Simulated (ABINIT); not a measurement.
# A GW chain in ABINIT: PbSe (Clausthalite), part 3 of 3

How does a plane-wave GW calculation on PbSe (Clausthalite) run from the first input to the gap?

ABINIT 10.8.3; PBE and many-body steps on it, plane waves. Known limits of the many-body steps: not at the basis limit; model gap, bands may invert with spin-orbit coupling; screening runs away on this mesh; no spin-orbit coupling; coarse k mesh.

So far. Step 3 (Bands along the symmetry lines): The gap is 0.296 eV, as in the run before at this level. Step 4 (Empty states on the mesh, 4×4×4 mesh, 167 bands): On this mesh the gap is 0.296 eV.

**5. Screening, 4×4×4 mesh, 153 bands, screening to 163.3 eV**

The RPA dielectric matrix is built and inverted for each q.

This step: RPA screening on PBE, plane waves, norm-conserving pseudopotentials.

Contents of run.abi:

```
acell 3*1.0 Angstrom
rprim 
  -0.000000000000 3.060650000000 3.060650000000
  3.060650000000 -0.000000000000 3.060650000000
  3.060650000000 3.060650000000 -0.000000000000
ntypat 2
znucl 82 34
natom 2
typat 1 2
xred 
  0.000000000000 0.000000000000 0.000000000000
  0.500000000000 0.500000000000 0.500000000000
pp_dirpath "pseudos"
pseudos "Pb.upf, Se.upf"
ecut 48
ngkpt 4 4 4
nshiftk 1
shiftk 0 0 0
kptopt 1
chksymbreak 0
istwfk *1
occopt 1
irdwfk 1
optdriver 3
nband 153
ecuteps 6
inclvkb 2
awtr 1
symchi 1
indata_prefix "in"
outdata_prefix "out"
tmpdata_prefix "tmp"
```

Started as:

```console
> OMP_NUM_THREADS=1 mpirun -n 8 abinit run.abi > log
```

Numbers of over 12 decimals in the logs are rounded to 6 here.

The log of the run:

```text
.Version 10.8.3 of ABINIT. v10.8.2 released Aug 2026.

 Symmetries : space group Fm -3 m (#225); Bravais cF (face-center cubic)
[... echo of the input left out ...]
== DATASET  1 ==================================================================
-   mpi_nproc: 8, omp_nthreads: 1 (-1 if OMP is not activated)

--- !DatasetInfo
iteration_state: {dtset: 1, }
dimensions: {natom: 2, nkpt: 8, mband: 153, nsppol: 1, nspinor: 1, nspden: 1, mpw: 6183, }
cutoff_energies: {ecut:  48.0, pawecutdg:  -1.0, }
electrons: {nelect:   4.60000000E+01, charge:   0.00000000E+00, occopt:   1.00000000E+00, tsmear:   1.00000000E-02, }

 SCREENING: Calculation of the susceptibility and dielectric matrices

 Based on a program developped by R.W. Godby, V. Olevano, G. Onida, and L. Reining.
 Incorporated in ABINIT by V. Olevano, G.-M. Rignanese, and M. Torrent.
.Using double precision arithmetic ; gwpc =  8

[... cell and pseudopotentials left out ...]
--------------------------------------------------------------------------------

 ==== K-mesh for the wavefunctions ====
 Number of points in the irreducible wedge :     8
[... list of points left out ...]
 Together with 48 symmetry operations and time-reversal symmetry
 yields    64 points in the full Brillouin Zone.

 ==== Q-mesh for the screening function ====
 Number of points in the irreducible wedge :     8
[... list of points left out ...]
 Together with 48 symmetry operations and time-reversal symmetry
 yields    64 points in the full Brillouin Zone.

 setmesh: FFT mesh size selected  =    36x   36x   36
          total number of points  =        46656

 vcoul_init : cutoff-mode = AUXILIARY_FUNCTION
 q-points for optical limit:   1
     1)      0.000010    0.000020    0.000030

- screening: taking advantage of time-reversal symmetry
- Maximum band index for partially occupied states nbvw = 23
- Remaining bands to be divided among processors   nbcw = 130
- Number of bands treated by each node ~16

 Number of electrons calculated from density =   46.0000; Expected =   46.0000
 average of density, n =  0.118875
 r_s =    1.2617
 omega_plasma =   33.2584 [eV]

 calculating chi0 at frequencies [eV] :
  1    0.000000E+00    0.000000E+00
  2    0.000000E+00    3.325835E+01

--------------------------------------------------------------------------------
  q-point number  1        q = ( 0.000000, 0.000000, 0.000000) [r.l.u.]
--------------------------------------------------------------------------------
[... chi0 elements left out ...]
 For q-point:  0.000010 0.000020 0.000030
  dielectric constant = 107.1401
  dielectric constant without local fields = 117.0359

  Average fulfillment of the sum rule on Im[epsilon] for q-point    1 :     56.95  [%]
[... wings left out ...]
  q-point number  2        q = ( 0.250000, 0.000000, 0.000000) [r.l.u.]
--------------------------------------------------------------------------------
[... chi0 elements left out ...]
  Average fulfillment of the sum rule on Im[epsilon] for q-point    2 :     65.40  [%]

 [... 6 further q-points ...]
```

Wall time 2.3 min (8 MPI ranks of Arm Neoverse N1, shared host); peak memory 3 GiB.

This step gave:

```yaml
eps_infinity_with_local_fields_on_this_mesh_along_the_program_s_q_direction: 107.1
the_same_without_local_fields: 117.0
plasma_frequency: 33.26 eV
plane_waves_in_the_screening_matrix: 283
```

Local fields lower ε∞ by 8 %. The value itself is an artefact of the mesh, where one narrow direct gap carries too much weight.

**6. Self-energy, 4×4×4 mesh, 153 bands, screening to 163.3 eV**

The self-energy is evaluated for the states that the input lists, and the levels follow from it, in one-shot runs by the linearised quasiparticle equation.

This step: G0W0 on PBE, plane waves, norm-conserving pseudopotentials.

run.abi, as its differences from that of step 5:

```diff
@@ -23,8 +23,17 @@
 irdwfk 1
-optdriver 3
+optdriver 4
 nband 153
+gwcalctyp 0
+ecutsigx 48
+symsigma 1
+nkptgw 2
+kptgw 
+  0.5000000000 0.0000000000 0.0000000000
+  0.0000000000 0.0000000000 0.0000000000
+bdgw 
+  21 26
+  21 26
 ecuteps 6
-inclvkb 2
-awtr 1
-symchi 1
+irdscr 1
+ppmodel 1
 indata_prefix "in"
```

The log of the run:

```text
.Version 10.8.3 of ABINIT. v10.8.2 released Aug 2026.

 Symmetries : space group Fm -3 m (#225); Bravais cF (face-center cubic)
[... echo of the input left out ...]
== DATASET  1 ==================================================================
-   mpi_nproc: 8, omp_nthreads: 1 (-1 if OMP is not activated)

--- !DatasetInfo
iteration_state: {dtset: 1, }
dimensions: {natom: 2, nkpt: 8, mband: 153, nsppol: 1, nspinor: 1, nspden: 1, mpw: 6183, }
cutoff_energies: {ecut:  48.0, pawecutdg:  -1.0, }
electrons: {nelect:   4.60000000E+01, charge:   0.00000000E+00, occopt:   1.00000000E+00, tsmear:   1.00000000E-02, }

 SIGMA: Calculation of the GW corrections

 Based on a program developped by R.W. Godby, V. Olevano, G. Onida, and L. Reining.
 Incorporated in ABINIT by V. Olevano, G.-M. Rignanese, and M. Torrent.
.Using double precision arithmetic ; gwpc =  8

[... cell and pseudopotentials left out ...]
--------------------------------------------------------------------------------

 ==== K-mesh for the wavefunctions ====
 Number of points in the irreducible wedge :     8
[... list of points left out ...]
 Together with 48 symmetry operations and time-reversal symmetry
 yields    64 points in the full Brillouin Zone.

 ==== Q-mesh for screening function ====
 Number of points in the irreducible wedge :     8
[... list of points left out ...]
 Together with 48 symmetry operations and time-reversal symmetry
 yields    64 points in the full Brillouin Zone.

 vcoul_init : cutoff-mode = AUXILIARY_FUNCTION
 q-points for optical limit:   1
     1)      0.000010    0.000020    0.000030
 setmesh: FFT mesh size selected  =    54x   54x   54
          total number of points  =       157464

 Number of electrons calculated from density =   46.0000; Expected =   46.0000
 average of density, n =  0.118875
 r_s =    1.2617
 omega_plasma =   33.2584 [eV]

 === KS Band Gaps ===
  >>>> For spin  1
   Minimum direct gap =   0.2959 [eV], located at k-point      :   0.5000  0.0000  0.0000
   Fundamental gap    =   0.2959 [eV], Top of valence bands at :   0.5000  0.0000  0.0000
                                       Bottom of conduction at :   0.5000  0.0000  0.0000
 SIGMA fundamental parameters:
 PLASMON POLE MODEL  1
 number of plane-waves for SigmaX                 6183
 number of plane-waves for SigmaC and W            283
 number of plane-waves for wavefunctions          6183
 number of bands                                   153
 number of independent spin polarizations            1
 number of spinorial components                      1
 number of k-points in IBZ                           8
 number of q-points in IBZ                           8
 number of symmetry operations                      48
 number of k-points in BZ                           64
 number of q-points in BZ                           64
 number of frequencies for dSigma/dE                 9
 frequency step for dSigma/dE [eV]                0.25
 number of omega for Sigma on real axis              0
 max omega for Sigma on real axis  [eV]           0.00
 zcut for avoiding poles [eV]                     0.10

 EPSILON^-1 parameters (SCR file):
 dimension of the eps^-1 matrix on file            283
 dimension of the eps^-1 matrix used               283
 number of plane-waves for wavefunctions          6183
 number of bands                                   153
 number of q-points in IBZ                           8
 number of frequencies                               2
 number of real frequencies                          1
 number of imag frequencies                          1

 matrix elements of self-energy operator (all in [eV])

 Perturbative Calculation

--- !SelfEnergy_ee
iteration_state: {dtset: 1, }
kpoint     : [   0.500,    0.000,    0.000, ]
spin       : 1
KS_gap     :    0.296
QP_gap     :    0.345
Delta_QP_KS:    0.049
data: !SigmaeeData |
     Band     E0 <VxcDFT>   SigX SigC(E0)      Z dSigC/dE  Sig(E)    E-E0       E
       21   5.727 -13.877 -16.260   1.803   0.786  -0.272 -14.333  -0.456   5.270
       22   5.727 -13.877 -16.260   1.803   0.786  -0.272 -14.333  -0.456   5.270
       23   7.196 -14.437 -15.504   0.761   0.798  -0.253 -14.682  -0.245   6.951
       24   7.492 -10.428  -7.248  -3.420   0.813  -0.231 -10.623  -0.195   7.296
       25   8.899 -10.877  -7.330  -3.632   0.811  -0.234 -10.946  -0.069   8.830
       26   8.899 -10.877  -7.330  -3.632   0.811  -0.234 -10.946  -0.069   8.830

--- !SelfEnergy_ee
iteration_state: {dtset: 1, }
kpoint     : [   0.000,    0.000,    0.000, ]
spin       : 1
KS_gap     :    6.592
QP_gap     :    7.184
Delta_QP_KS:    0.592
data: !SigmaeeData |
     Band     E0 <VxcDFT>   SigX SigC(E0)      Z dSigC/dE  Sig(E)    E-E0       E
       21   5.319 -13.402 -15.941   1.935   0.784  -0.276 -13.875  -0.473   4.846
       22   5.319 -13.402 -15.941   1.935   0.784  -0.276 -13.875  -0.473   4.846
       23   5.319 -13.402 -15.941   1.935   0.784  -0.276 -13.875  -0.473   4.846
       24  11.911 -12.072  -7.231  -4.692   0.794  -0.259 -11.954   0.119  12.029
       25  11.911 -12.072  -7.231  -4.692   0.794  -0.259 -11.954   0.119  12.029
       26  11.911 -12.072  -7.231  -4.692   0.794  -0.259 -11.954   0.119  12.029

== END DATASET(S) ==============================================================
================================================================================

 -outvars: echo values of variables after computation  --------
           etotal      0.0000000000E+00
            nband         153
             nkpt           8
          spgroup         225
 [... the other variables as echoed above ...]

 Calculation completed.
```

Wall time 25 s (8 MPI ranks); peak memory 2.6 GiB.

Numbers from this step:

- G0W0 gap on the points computed: 0.3450 eV
- starting gap on the mesh: 0.2961 eV
- k of the valence top: 0.5, 0, 0
- k of the conduction bottom: 0.5, 0, 0
- Z at the valence top: 0.798
- Z at the conduction bottom: 0.813
- least direct G0W0 gap on the computed points: 0.3450 eV

The gap on the mesh goes from 0.30 eV to 0.35 eV, a correction of +0.05 eV.

Limits: finite bands, cutoff and mesh; model gap, bands may invert with spin-orbit coupling; no spin-orbit coupling; coarse k mesh. v1 is the top filled band, c1 the lowest empty one. The levels before and after the correction (eV, zero at the valence-band top of each column):

```
           conduction bottom  valence top
Kohn-Sham               0.30         0.00
     G0W0               0.34         0.00
```

```
                     level  energy (eV)
Kohn-Sham  (0.5 0 0) v3-v2       -1.469
Kohn-Sham     (0.5 0 0) v1        0.000
Kohn-Sham     (0.5 0 0) c1        0.296
Kohn-Sham  (0.5 0 0) c2-c3        1.703
     G0W0  (0.5 0 0) v3-v2       -1.681
     G0W0     (0.5 0 0) v1        0.000
     G0W0     (0.5 0 0) c1        0.345
     G0W0  (0.5 0 0) c2-c3        1.879
```

**7. Where the time went**

Times are wall times on 8 MPI ranks of Arm Neoverse N1, shared host, good to a factor of about two.

```
                          step     time  share  memory (GiB)
                  ground state     31 s   10 %          0.78
bands along the symmetry lines     51 s   16 %           0.7
      empty states on the mesh     71 s   22 %          0.79
                     screening  2.3 min   44 %           3.0
                   self-energy     25 s    8 %           2.6
```

**8. Results**

| Quantity | Value |
| --- | --- |
| PBE gap | 0.30 eV, direct |
| G0W0 gap on the mesh | 0.35 eV |
| GW settings | 4×4×4 mesh, 153 bands, screening to 163.3 eV, Godby-Needs plasmon pole |
| known limits | not at the basis limit; model gap, bands may invert with spin-orbit coupling; screening runs away on this mesh; no spin-orbit coupling; coarse k mesh |

**Reading.** G0W0 moves the gap on the mesh from 0.30 eV to 0.35 eV (+0.05 eV), with Z of 0.80 and 0.81 at the edges. Local fields lower the RPA ε∞ on this mesh from 117.04 to 107.14. Only 2 of the mesh's irreducible points were corrected, so a valley elsewhere could overtake. The dearest step here is «screening». Bands and cutoff are finite, so the gap is not at the basis limit. The miss can reach some tenths of an eV and take either sign; the mesh is an error of its own. In the G0W0 run levels were corrected at 2 k points alone, so a gap called «on the mesh» is the least over those, and an edge elsewhere would be missed. The 4×4×4 mesh is coarse for this cell, which bears on the long-range parts of exchange and screening. Where an edge is built on 6p states of lead, bismuth or thallium, scalar-relativistic gaps usually stand too wide, by a few tenths to over one eV. With atoms this heavy and so narrow a gap, spin-orbit coupling can invert the bands. These scalar-relativistic gaps are then model values, not to be set against experiment, and a spin-orbit change taken from DFT can't simply be added. On this mesh the RPA ε∞ passes 90, more than nearly any semiconductor shows; a coarse mesh does this where one point with a narrow direct gap carries much weight. The screening is then too strong, and the G0W0 gap should not be taken as the material's.

[Paths, hosts, dates, memory and timing lines, banners, echoed tables and standing remarks are left out of the program output.]

[Logs are printed without paths, hosts, clocks, repeated set-up lines and the standing remarks that a program may print on its own settings, such as how far it seeks lower states.]

[Runs of the session that timed out or met a known fault of the program may be left out.]

[Hosts, paths, dates, database ids (printed as entryN), source tags and the programs' standing remarks are cut or masked in the printed files.]

[G0W0 gaps are taken among the corrected bands and points alone; a level outside them can change the order at an edge.]

[Where the unnamed code stands beside ABINIT at settings called matched, ABINIT's density can come from a denser mesh and the files from another edition; pairs whose starting gaps differed by over 0.03 eV were left out, so agreement reads better than it is.]
